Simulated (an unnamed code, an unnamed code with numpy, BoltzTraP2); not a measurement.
# How the level of theory moves the band edges of BaThO3

Which level of theory is worth its cost for the band edges of BaThO3?

Calculated with the unnamed code; DFT PBEsol, scalar-relativistic, plane waves, PAW, in the first sound run; inputs show where later runs differ.

This is a report of a sequence of runs, with most program output left out.

The database entry behind the starting cell is an old determination (1934), so it need not match the best structure at ambient conditions.

In doubt: masses and optical values from hybrid runs of this build are listed as unsure (step 5), which bears on masses.

### Step 1. The structure

It takes space group Pm-3m (No. 221, cubic). Conventional cell: a = 4.480 Å, b = 4.480 Å, c = 4.480 Å, α = 90.00°, β = 90.00°, γ = 90.00°. Ba has 12 O at 3.17 Å nearest. Th has 6 O at 2.24 Å nearest. Nearest to O lie 2 Th at 2.24 Å and 4 Ba at 3.17 Å. Farther neighbours and most contacts between anions are not listed.

### Step 2. Run at the given cell

The cell keeps its given size, so that the results do not carry the functional's error in volume. Symmetry or small forces leave the ions in place.

input.yaml

```yaml
crystal:
  lattice:
    - [4.48, 0.0, 0.0]
    - [0.0, 4.48, 0.0]
    - [0.0, 0.0, 4.48]
  atoms:
    - { symbol: Ba, position: [0.0, 0.0, 0.0] }
    - { symbol: Th, position: [0.5, 0.5, 0.5] }
    - { symbol: O, position: [0.5, 0.5, 0.0] }
    - { symbol: O, position: [0.0, 0.5, 0.5] }
    - { symbol: O, position: [0.5, 0.0, 0.5] }
kpoints:
  mp_grid: { grid: [6, 6, 6] }
hamiltonian:
  xc: pbesol
scf:
  occupations: { method: gaussian, width: 0.02 }
output:
  forces: true
  stress: true
  eigenvalues: true
  populations: true
```

The run is started by

```
> dft run input.yaml --threads 4 --pin off --max-ram 9216MiB --backend cpu --events-out ev --progress --plain --runs-dir out
```

The job ended after 1.1 s (4 threads of Arm Neoverse V2, shared host; peak memory 0.43 GiB; 3.3 s of CPU time).

Numbers from this step:

* free energy: -20610.0131 eV
* pressure: 5.457 GPa
* energy per atom: -4122.0026 eV
* volume per atom: 17.98 Å³/atom
* VBM k: 0, 0, 0
* CBM k: 0, 0, 0
* gap on the ground-state mesh: 2.904 eV
* direct gap on the ground-state mesh: 2.904 eV

At this level the gap is 2.90 eV on the k-mesh of the self-consistent run, which can miss the band edges.

### Step 3. Curvature at the band edges

Central differences along 13 directions give the curvature at each extremum. Two step lengths are used, which the caption names.

input.yaml, the sections that differ from step 2:

```yaml
scf:
  occupations: { method: gaussian, width: 0.01 }
  n_extra_bands: 11
output:
  eigenvalues: true
  eigenstates:
    kpoints:
      - [0.0, 0.0, 0.0]
      - [0.005704113, 0.0, 0.0]
      - [0.0, 0.005704113, 0.0]
      - [0.0, 0.0, 0.005704113]
      - [0.004033417, 0.004033417, 0.0]
      - [0.004033417, -0.004033417, 0.0]
      - [0.004033417, 0.0, 0.004033417]
      - [0.004033417, 0.0, -0.004033417]
      [... 151 more points cut here ...]
checkpoint:
  read: start.run
  write: ck
  compress: false
  write_wavefunctions: false
  write_every: 100000
# crystal, kpoints, hamiltonian: as in step 2
```

Elapsed: 4 s, on 4 threads; peak memory 0.49 GiB.

This step gave:

```
gap                                 : 2.905 eV
gap on the ground-state mesh        : 2.905 eV
direct gap on the ground-state mesh : 2.905 eV
least direct gap at the extrema     : 2.905 eV
```

Principal masses from central differences at 0.008 and 0.03 1/Å; none where several bands meet, where no mass tensor could be fitted or where the gap at the point is too small for a parabola. Band extrema:

| band | point | k1 | k2 | k3 | valleys in the zone | degeneracy | E - E_VBM (eV) | direct gap there (eV) | m1 (m_e) | m2 (m_e) | m3 (m_e) | DOS mass of one valley (m_e) | conductivity mass (m_e) | non-parabolicity (1/eV) |
| --- | --- | --- | --- | --- | --- | --- | --- | --- | --- | --- | --- | --- | --- | --- |
| conduction | Γ | 0 | 0 | 0 | 1 | 2 | 2.905 | 2.905 | - | - | - | - | - | - |
| conduction | R | -0.5 | -0.5 | -0.5 | 1 | 3 | 3.778 | 4.951 | - | - | - | - | - | - |
| valence | Γ | 0 | 0 | 0 | 1 | 3 | 0 | 2.905 | - | - | - | - | - | - |

The refined gap is 2.905 eV, within a few meV of the value on the ground-state mesh. The valence top is threefold here, which spin–orbit coupling would split.

### Step 4. Self-consistent run, HSE06

This step: DFT HSE06, scalar-relativistic, plane waves, PAW (unnamed code).

input.yaml

```yaml
crystal:
  lattice:
    - [4.48, 0.0, 0.0]
    - [0.0, 4.48, 0.0]
    - [0.0, 0.0, 4.48]
  atoms:
    - { symbol: Ba, position: [0.0, 0.0, 0.0] }
    - { symbol: Th, position: [0.5, 0.5, 0.5] }
    - { symbol: O, position: [0.5, 0.5, 0.0] }
    - { symbol: O, position: [0.0, 0.5, 0.5] }
    - { symbol: O, position: [0.5, 0.0, 0.5] }
kpoints:
  mp_grid: { grid: [4, 4, 4] }
hamiltonian:
  xc: hse06
scf:
  occupations: { method: gaussian, width: 0.01 }
output:
  forces: true
  stress: true
  eigenvalues: true
  populations: true
```

Run time: 16 s. Hardware: 4 threads; peak memory 1.6 GiB.

A gap read on the k-mesh alone can miss the band edges.

This step gave:

* free energy: -20900.9021 eV
* pressure: 7.601 GPa
* energy per atom: -4180.1804 eV
* gap on the ground-state mesh: 4.389 eV
* direct gap on the ground-state mesh: 4.389 eV

Against step 2 (now HSE06, k-mesh 4×4×4 and smearing width 0.01 eV), the gap on the ground-state mesh goes from 2.90 to 4.39 eV and the pressure goes from 5.46 GPa to 7.60 GPa.

### Step 5. Hybrid levels at the extrema, HSE06

Exact exchange costs far more for each k-point, so these levels are solved only at the extrema found before and at a few neighbours for the electron mass.

input.yaml, the sections that differ from step 4:

```yaml
scf:
  occupations: { method: gaussian, width: 0.01 }
  n_extra_bands: 6
output:
  eigenvalues: true
  eigenstates:
    kpoints:
      - [0.0, 0.0, 0.0]
      - [-0.5, -0.5, -0.5]
      - [0.0, 0.0, 0.0]
      - [0.021390424, 0.0, 0.0]
      - [0.015125314, 0.015125314, 0.0]
      - [0.012349767, 0.012349767, 0.012349767]
      - [-0.021390424, 0.0, 0.0]
      - [-0.015125314, -0.015125314, 0.0]
      - [-0.012349767, -0.012349767, -0.012349767]
# crystal, kpoints, hamiltonian: as in step 4
```

Wall time 40 s (4 threads); peak memory 1.8 GiB; 2.4 min of CPU time.

Numbers from this step:

- gap: 4.389 eV

From the run's Fermi level; bands 1 to 20 are filled. Levels at the listed points:

| k1 | k2 | k3 | band 18 (eV) | band 19 (eV) | band 20 (eV) | band 21 (eV) | band 22 (eV) | band 23 (eV) |
| --- | --- | --- | --- | --- | --- | --- | --- | --- |
| 0 | 0 | 0 | -2.195 | -2.195 | -2.195 | 2.195 | 2.195 | 2.431 |
| -0.5 | -0.5 | -0.5 | -3.334 | -3.334 | -3.334 | 3.177 | 3.177 | 3.177 |
| 0 | 0 | 0 | -2.195 | -2.195 | -2.195 | 2.195 | 2.195 | 2.431 |
| 0.0214 | 0 | 0 | -2.209 | -2.196 | -2.196 | 2.201 | 2.201 | 2.441 |
| 0.0151 | 0.0151 | 0 | -2.203 | -2.202 | -2.196 | 2.201 | 2.201 | 2.441 |
| 0.0123 | 0.0123 | 0.0123 | -2.201 | -2.201 | -2.2 | 2.201 | 2.201 | 2.441 |
| -0.0214 | 0 | 0 | -2.209 | -2.196 | -2.196 | 2.201 | 2.201 | 2.441 |
| -0.0151 | -0.0151 | 0 | -2.203 | -2.202 | -2.196 | 2.201 | 2.201 | 2.441 |
| -0.0123 | -0.0123 | -0.0123 | -2.201 | -2.201 | -2.2 | 2.201 | 2.201 | 2.441 |

The gap goes from 2.90 eV at the first level to 4.39 eV, as exact exchange lowers the filled states against the empty ones.

### Step 6. The levels side by side

This step: a comparison of the levels above (unnamed code with numpy post-processing).

Conductivity masses. Electrons: thermal values at 300 K, over all valleys and branches. Holes: thermal values at 300 K, over all valleys and branches. Hybrid rows hold curvatures from a few points. CPU times add up the ground-state, band and mass runs of each level on shared hosts; where the first level's ground state is a relaxation, they do not compare like with like.

| level | gap (eV) | VBM | CBM | electron conductivity mass (mₑ) | hole conductivity mass (mₑ) | CPU (s) |
| --- | --- | --- | --- | --- | --- | --- |
| PBEsol, PAW | 2.905 | Γ | Γ | 0.619 | 1.01 | 26 |
| HSE06, PAW | 4.389 | Γ | Γ | - | - | 196 |

### Step 7. Results

```json
{
 "PBEsol, PAW": "gap 2.90 eV, Γ to Γ, electron conductivity mass 0.619 mₑ",
 "HSE06, PAW": "gap 4.39 eV, Γ to Γ"
}
```

In words: At the common cell the levels leave pressures from 5.5 to 7.6 GPa; each relaxed on its own would give another gap. All levels share one cell, so the differences come from the level of theory, and a little from the coarser k-mesh of the hybrid.

[Launcher and loader lines and one remark on files are left out of these logs.]

[Logs are printed without paths, hosts, clocks, repeated set-up lines and the standing remarks that a program may print on its own settings, such as how far it seeks lower states.]

[Hosts, paths, dates, database ids (printed as entryN), source tags and the programs' standing remarks are cut or masked in the printed files.]
